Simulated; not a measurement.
# Na2WO4 (Fd-3m): H_i (bond centre, by O), q = −1, part 2 of 3

How does the lattice of Na2WO4 (Fd-3m) respond to H_i (bond centre, by O) at charge −1, and which states lie at the filling edge? The model is a cell of 56 host atoms with 1 H put in.

Plane-wave PAW DFT, PBEsol and r2SCAN; relaxation and single points of a defect supercell at fixed charge in a uniform background.

So far: Set-up; Relaxing the atoms, PBEsol.

**3. Single point on the relaxed structure**

Level of this step: plane-wave PAW DFT, PBEsol; single point of a charged defect supercell on the structure relaxed with PBEsol.

Defect states can disperse in a cell of this size, so the energy is taken again at a 2×2×2 shifted mesh, on the relaxed structure. This run also reports how far each state near the gap is spread.

The sampling is now a 2×2×2 shifted mesh.

File qm1.point/input.yaml:

```yaml
crystal:
  checkpoint: "../qm1.relax.run"
  host: checkpoint
total_charge: -1
basis:
  ecutwfc: 420
  xc_grid: 2
hamiltonian:
  xc: pbesol
kpoints:
  mp_grid: { grid: [2, 2, 2], shift: [0.5, 0.5, 0.5] }
scf:
  occupations: { method: fermi_dirac, width: 0.01 }
  max_iter: 100
output:
  forces: true
  eigenvalues: true
  charged_corrections:
    epsilon: 2.87
    static_epsilon: 6.09
    defect_position: [0.442943, 0.442943, 0.442943]
  eigenstates: { localisation: true }
  populations: true
  band_densities: [{ bands: [v1, v1] }, { bands: [c1, c1] }]
  write_density: true
  write_potential: true
  volumetric_format: npy
checkpoint:
  read: "../qm1.relax.run"
  write: "../qm1.point.run"
  compress: false
  write_wavefunctions: false
  write_every: 100000
```

Started as:

```console
dft run input.yaml --threads 4 --pin off --max-ram 7536MiB --backend cpu --events-out ev --progress --plain --runs-dir out
```

Numbers of over 12 decimals in the logs are rounded to 6 here.

What it wrote:

```text
[...]
crystal.checkpoint: the structure is that of <dir>, a `relax` run, at its step 11: its result, under pbesol at a charge of -1 e; 57 atoms read, 0 with a starting moment; crystal.structure_sha256 for this input is
[...]
Crystal: 57 atoms, lattice volume = 755.835 Å³
Basis set: ecut = 420 eV, 14771 PW (Γ), exchange–correlation on 128×128×128 points (8 copies of the dense FFT grid, shifted against one another)
Bands: 282, of which v1, the nominal top of the filled ones, is band 225 counted from 1 (224 counted from 0)
Symmetry: 1 space group operations
[...]
k-points: 4 of 8 (time reversal used)
[...]
Stability of the state it starts from, as read at its close in the unpolarized treatment: not read negative (Ritz values of 1 − χ₀K, real part plus size of imaginary part, from 0.96 to 1.2, by its mixing steps under no symmetry)
[...]
iter 1 solved again at ethr=3.15e-7 eV; its pass at ethr=3.10e-3 eV (dr2=1.42e-3 eV) is discarded
[...]
SCF iter   6: F=-123658.535035 eV  HF=-123658.535035 eV  |F-HF|=3.03e-8  |Δ(HF+E_count)|=   7.49e-8  Δρ=3.28e-6  dr2=8.87e-8  ethr=2.22e-11  ⟨swp⟩=9.5  Hψ=7289  notcnv=0
SCF 1 converged in 6 iterations: F = -123658.535035 eV  dr2 = 8.87e-8
[...]
SCF converged after 6 iterations
Free energy (F): -123658.535035 eV
[...]
Internal energy: -123658.535035 eV  (E = F + TS)
E sigma→0 (E₀):  -123658.535035 eV
Fermi energy:    7.896270 eV
[...]
--- Forces (eV/Å), atoms counted from 1 ---
  atom   1  Na     0.00051157     0.00054207     0.00181014
  atom   2  Na    -0.00010704     0.00072660    -0.00093500
  [... 2 atoms left out ...]
  atom   5  Na     0.00106608     0.00082900     0.00094620
  [... 3 atoms left out ...]
  atom   9  Na     0.00051696    -0.00033734    -0.00092580
  [... 14 atoms left out ...]
  atom  24  W     -0.01050880    -0.00974567    -0.01040495
  atom  25  O      0.00278985    -0.00110491    -0.00064122
  [... 16 atoms left out ...]
  atom  42  O      0.01517454    -0.00569368    -0.00545929
  [... 4 atoms left out ...]
  atom  47  O     -0.00549832     0.01333701    -0.00585089
  [... 4 atoms left out ...]
  atom  52  O     -0.00550919    -0.00572658     0.01330893
  atom  53  O      0.00032877    -0.00027226    -0.00102973
  [... 3 atoms left out ...]
  atom  57  H     -0.00686107    -0.00328072    -0.00407560
  max |Σ_I F_I| component: 3.73e-5 eV/Å
--- Charged-cell corrections in eV (Makov–Payne, q = -1.000 e, ε = 2.870 of the electrons, 6.090 with the ions) ---
[...]
E_corr1          = +0.781392  (monopole, q²α_M/2εL)
  F Makov-Payne    = n/a  (the rows are of the electrons' constant alone; dft place-levels tells what screens the charge)
[...]
--- Band table (eV) ---
[...]
[... further k-points left out ...]
--- Löwdin populations: 57 sites ---
  site symbol       q [e]
     0     Na      8.2723
     1     Na      8.2662
  [... 2 atoms left out ...]
     4     Na      8.2723
  [... 3 atoms left out ...]
     8     Na      8.2723
  [... 14 atoms left out ...]
    23      W     12.8426
    24      O      6.7325
  [... 16 atoms left out ...]
    41      O      6.7337
  [... 4 atoms left out ...]
    46      O      6.7336
  [... 4 atoms left out ...]
    51      O      6.7336
    52      O      7.0222
  [... 3 atoms left out ...]
    56      H      0.7090
  spilling = 0.004693 (of n_electrons = 450.000000)
--- Band densities, each state counted as filled ---
  window                                       electrons  max residual (eV)  cut levels
  bands: [v1, v1]                               2.000000             1.2e-9           0
  bands: [c1, c1]                               2.000000             3.5e-5           3
```

It took 50 s on 4 threads of Arm Neoverse V2, shared host; peak memory 3.9 GiB.

Under PBEsol at a 2×2×2 shifted mesh the largest force component on this structure is 0.02 eV/Å.

From eigenstates.tsv, first k-point; energies on the run's zero. The participation number counts the atoms that a state is spread over, of 57; bands count from 0.

```csv
spin,band,energy (eV),occupation,participation,largest share on,share
both,219,4.282,2.00,12.3,O36,0.15
both,220,4.411,2.00,4.7,O40,0.39
both,221,4.411,2.00,4.7,O40,0.39
both,222,6.068,2.00,1.7,O53,0.77
both,223,6.068,2.00,1.7,O53,0.77
both,224,6.792,2.00,4.3,W24,0.45
both,225,9.012,0.00,2.8,W24,0.56
both,226,9.012,0.00,2.8,W24,0.56
both,227,9.546,0.00,13.3,W20,0.19
both,228,9.546,0.00,13.3,W20,0.19
both,229,9.561,0.00,13.8,W19,0.14
```

Under PBEsol at the first k-point of a 2×2×2 shifted mesh, the highest filled state is spread over 4 of 57 atoms, and the lowest empty one, 2.22 eV above it, is spread over 3 of 57 atoms.

Löwdin populations of the atoms near the centre, and their excess over far atoms of the same element, which can also hold differences between inequivalent host sites (the log counts sites from 0):

```csv
atom,distance from the centre (Å),electrons,excess
H57,0.53,0.709,-
O53,1.51,7.022,0.272
W24,1.75,12.843,0.538
O42,2.43,6.734,-0.017
O47,2.43,6.734,-0.017
O52,2.43,6.734,-0.017
Na1,3.11,8.272,0.002
Na9,3.11,8.272,0.002
```

Smooth density of the highest filled band in the ac plane at fractional y = 0.443, through the centre, with atoms of H within 0.45 Å of it.

Ten steps, logarithmic in the rise over the least value, from '_' (0.00 Å⁻³) to '@' (0.19 Å⁻³), each cell a mean:
```
____________________________________________________
____________________________________________________
______________________________________________..____
____________________________________________________
____________________________________________________
__________________________________..________________
______________________________....::....____________
______________________..________::--::..____________
__________________..::::::......::--::..____________
________________..::==++++==::::........____________
________________..--++##%%%%**::..__________________
________________..--++%%@@@@%%++..__________________
__________________::++##%%@@%%**--..________________
__________________..::++######++--..________________
________________::--::::==++++==::..________________
________________..----....----::..__________________
__________________....____......____________________
____________________________________________________
____________________________________________________
____________________________________________________
____________________________________________________
____________________________________________________
____________________________________________________
____________________________________________________
```
Columns run along a (9.1 Å), rows up along c (9.1 Å). Atoms in or near the plane, at fractional coordinates: H at (0.41, 0.41).

Smooth density of the lowest empty band in the ac plane at fractional y = 0.443, through the centre, with atoms of H within 0.45 Å of it.

Ten steps, logarithmic in the rise over the least value, from '_' (0.00 Å⁻³) to '@' (0.14 Å⁻³), each cell a mean:
```
..________________________________________________..
__________________________________________________..
____________________________________________________
____________________________________________________
______________________________..........____________
____________________________..::------::..__________
____________________________..--++++==--::..________
__________________....::::..__--####**==::..________
__________________..--==++++----##%%**--..__________
__________________::==**##%%##==--==--::..__________
__________________::==**##@@@@%%==__....____________
__________________..--==++%%@@@@##--________________
____________________....::**%%%%##==..______________
________________________::++**##++--..______________
________________________..--======::..______________
__________________________..::::::..________________
________________________________..__________________
____________________________________________________
____________________________________________________
____________________________________________________
____________________________________________________
____________________________________________________
____________________________________________________
__________________________________________________..
```
Columns run along a (9.1 Å), rows up along c (9.1 Å). Atoms in or near the plane, at fractional coordinates: H at (0.41, 0.41).

Valence density in the ac plane at fractional y = 0.443, through the centre, with atoms of H within 0.45 Å of it. It is the smooth field of the valence electrons, not physical close to the nuclei.

Ten steps, logarithmic in the rise over the least value, from '_' (0.0 e/Å³) to '@' (3.8 e/Å³), each cell a mean:
```
@@%%**--::..__..::::::..______..::::..__::==++**%%@@
##**==::..__..::==++==--::__::==**++::..--++##%%%%%%
++--::......::--++****++::..--**%%##--::--**%%@@%%**
--::........::--++##**++::..::++**++::..--++##%%##++
..............--==++++--::__..::--::..__::--++++==--
__....::::....::::----::..__..::::::..____..::::::..
__::--====--::..............--==++==--..__..::::..__
..--++****==::..______....--++######++::..::++++==..
..--++##**++--..______..::==**%%@@%%**--::==##%%++::
..--++**++==::______..::--++**%%@@%%++--::--**##++::
__..------::..______..::--++********==::....----::__
____......________..::--==++++++==--::..____....____
____......____....::--========--::....__..::--::..__
__::==++--....::--==++++==--::::....__..::==++++--..
..--**##++::::--==++**++--::....______::==**##**==::
..--**##++::::==++++++==::..________..::==++##**==::
__..----::..::--==++==--..__________....--==++==--..
____......__..::----::..______..::::....::::--::..__
..::----::..__....::::..____..--====--::........____
--==****==::....::====::__..--++****==--............
++**%%%%**==....==####==....--++##**++--........::--
**##%%%%##==::..==##**==....--++**++==::......::==++
%%%%%%##++--..__::==--::____..--==--::..__..::==**%%
@@@@##++--::____......________........__..::--++%%@@
```
Columns run along a (9.1 Å), rows up along c (9.1 Å). Atoms in or near the plane, at fractional coordinates: H at (0.41, 0.41).

**4. Single point on the relaxed structure, r2SCAN**

r2SCAN on the same structure is run to see how far the result rests on the functional, though not on the errors that semilocal functionals share; the sampling changes too, to one point at (¼, ¼, ¼), so differences hold both changes. This run also reports how far each state near the gap is spread.

The sampling is now one point at (¼, ¼, ¼).

qm1.r2scan/input.yaml, as its differences from qm1.point/input.yaml of step 3:

```diff
@@ -5,8 +5,8 @@
 basis:
-  ecutwfc: 420
+  ecutwfc: 500
   xc_grid: 2
 hamiltonian:
-  xc: pbesol
+  xc: r2scan
 kpoints:
-  mp_grid: { grid: [2, 2, 2], shift: [0.5, 0.5, 0.5] }
+  mp_grid: { grid: [1, 1, 1], shift: [0.25, 0.25, 0.25] }
 scf:
@@ -28,4 +28,3 @@
 checkpoint:
-  read: "../qm1.relax.run"
-  write: "../qm1.point.run"
+  write: "../qm1.r2scan.run"
   compress: false
```

What it wrote:

```text
[...]
Crystal: 57 atoms, lattice volume = 755.835 Å³
Basis set: ecut = 500 eV, 19213 PW (Γ), exchange–correlation on 144×144×144 points (8 copies of the dense FFT grid, shifted against one another)
Bands: 282, of which v1, the nominal top of the filled ones, is band 225 counted from 1 (224 counted from 0)
Symmetry: 1 space group operations
[...]
k-points: 1
[...]
SCF iter   1: F=—  HF=-125243.761598 eV  |F-HF|=—  |Δ(HF+E_count)|=         —  Δρ=9.61e-3  dr2=1.18e0  dr2_τ=2.99e0  ethr=1.77e-3  ⟨swp⟩=7.0  Hψ=945  notcnv=0  defer=40
[...]
SCF iter  11: F=-125244.149379 eV  HF=-125244.149379 eV  |F-HF|=2.74e-9  |Δ(HF+E_count)|=   6.66e-8  Δρ=1.38e-6  dr2=1.53e-8  dr2_τ=1.31e-9  ethr=2.22e-11  ⟨swp⟩=16.0  Hψ=2342  notcnv=0
SCF 1 converged in 11 iterations: F = -125244.149379 eV  dr2 = 1.53e-8
[...]
SCF converged after 11 iterations
[...]
[... 3 atoms left out ...]
  atom  57  H     -0.36336031    -0.35588455    -0.35762342
  max |Σ_I F_I| component: 3.83e-3 eV/Å
[...]
E_corr1          = +0.781392  (monopole, q²α_M/2εL)
[...]
--- Band table (eV) ---
[...]
--- Löwdin populations: 57 sites ---
  site symbol       q [e]
     0     Na      8.2520
     1     Na      8.2471
  [... 2 atoms left out ...]
     4     Na      8.2520
  [... 3 atoms left out ...]
     8     Na      8.2520
  [... 14 atoms left out ...]
    23      W     12.7453
    24      O      6.7713
  [... 16 atoms left out ...]
    41      O      6.7817
  [... 4 atoms left out ...]
    46      O      6.7816
  [... 4 atoms left out ...]
    51      O      6.7816
    52      O      7.0498
  [... 3 atoms left out ...]
    56      H      0.7087
  spilling = 0.004611 (of n_electrons = 450.000000)
--- Band densities, each state counted as filled ---
  window                                       electrons  max residual (eV)  cut levels
  bands: [v1, v1]                               2.000000             3.2e-9           0
  bands: [c1, c1]                               2.000000             6.0e-5           1
[key lines of the parts left out:]
Free energy (F): -125244.149379 eV
Fermi energy:    7.893820 eV
```

It took 27 s on 4 threads; peak memory 1.9 GiB.

Under r2SCAN at one point at (¼, ¼, ¼) the largest force component on this structure is 0.36 eV/Å, so it isn't at rest in these settings.

Under r2SCAN at one point at (¼, ¼, ¼), the highest filled state is spread over 4 of 57 atoms, and the lowest empty one, 2.65 eV above it, is spread over 3 of 57 atoms.

Smooth density of the highest filled band in the ac plane at fractional y = 0.443, through the centre, with atoms of H within 0.45 Å of it.

Ten steps, logarithmic in the rise over the least value, from '0' (0.00 Å⁻³) to '9' (0.19 Å⁻³), each cell a mean:
```
00000000000000000000000000
00000000000000000000000000
00000000000000000000000000
00000000000000000000000000
00000000000000000000000000
00000000000000000000000000
00000000000000011211000000
00000000000000012321000000
00000000012220013321000000
00000000123554221110000000
00000000135788621000000000
00000000135799851000000000
00000000024789863000000000
00000000012577753100000000
00000000232245532100000000
00000000133112221000000000
00000000011000100000000000
00000000000000000000000000
00000000000000000000000000
00000000000000000000000000
00000000000000000000000000
00000000000000000000000000
00000000000000000000000000
00000000000000000000000000
```
Columns run along a (9.1 Å), rows up along c (9.1 Å). Atoms in or near the plane, at fractional coordinates: H at (0.41, 0.41).

(Part 2 of 3 ends here.)

[Logs are printed without paths, hosts, clocks, repeated set-up lines and the standing remarks that a program may print on its own settings, such as how far it seeks lower states.]

[Hosts, paths, dates, database ids (printed as entryN), source tags and the programs' standing remarks are cut or masked in the printed files.]

[A defect's name tells the site on which it was built; relaxed atoms can leave that site.]

[For some hosts the program warned that the k-mesh of the response run may be too coarse for force constants and the static dielectric constant; such warnings are not shown here.]
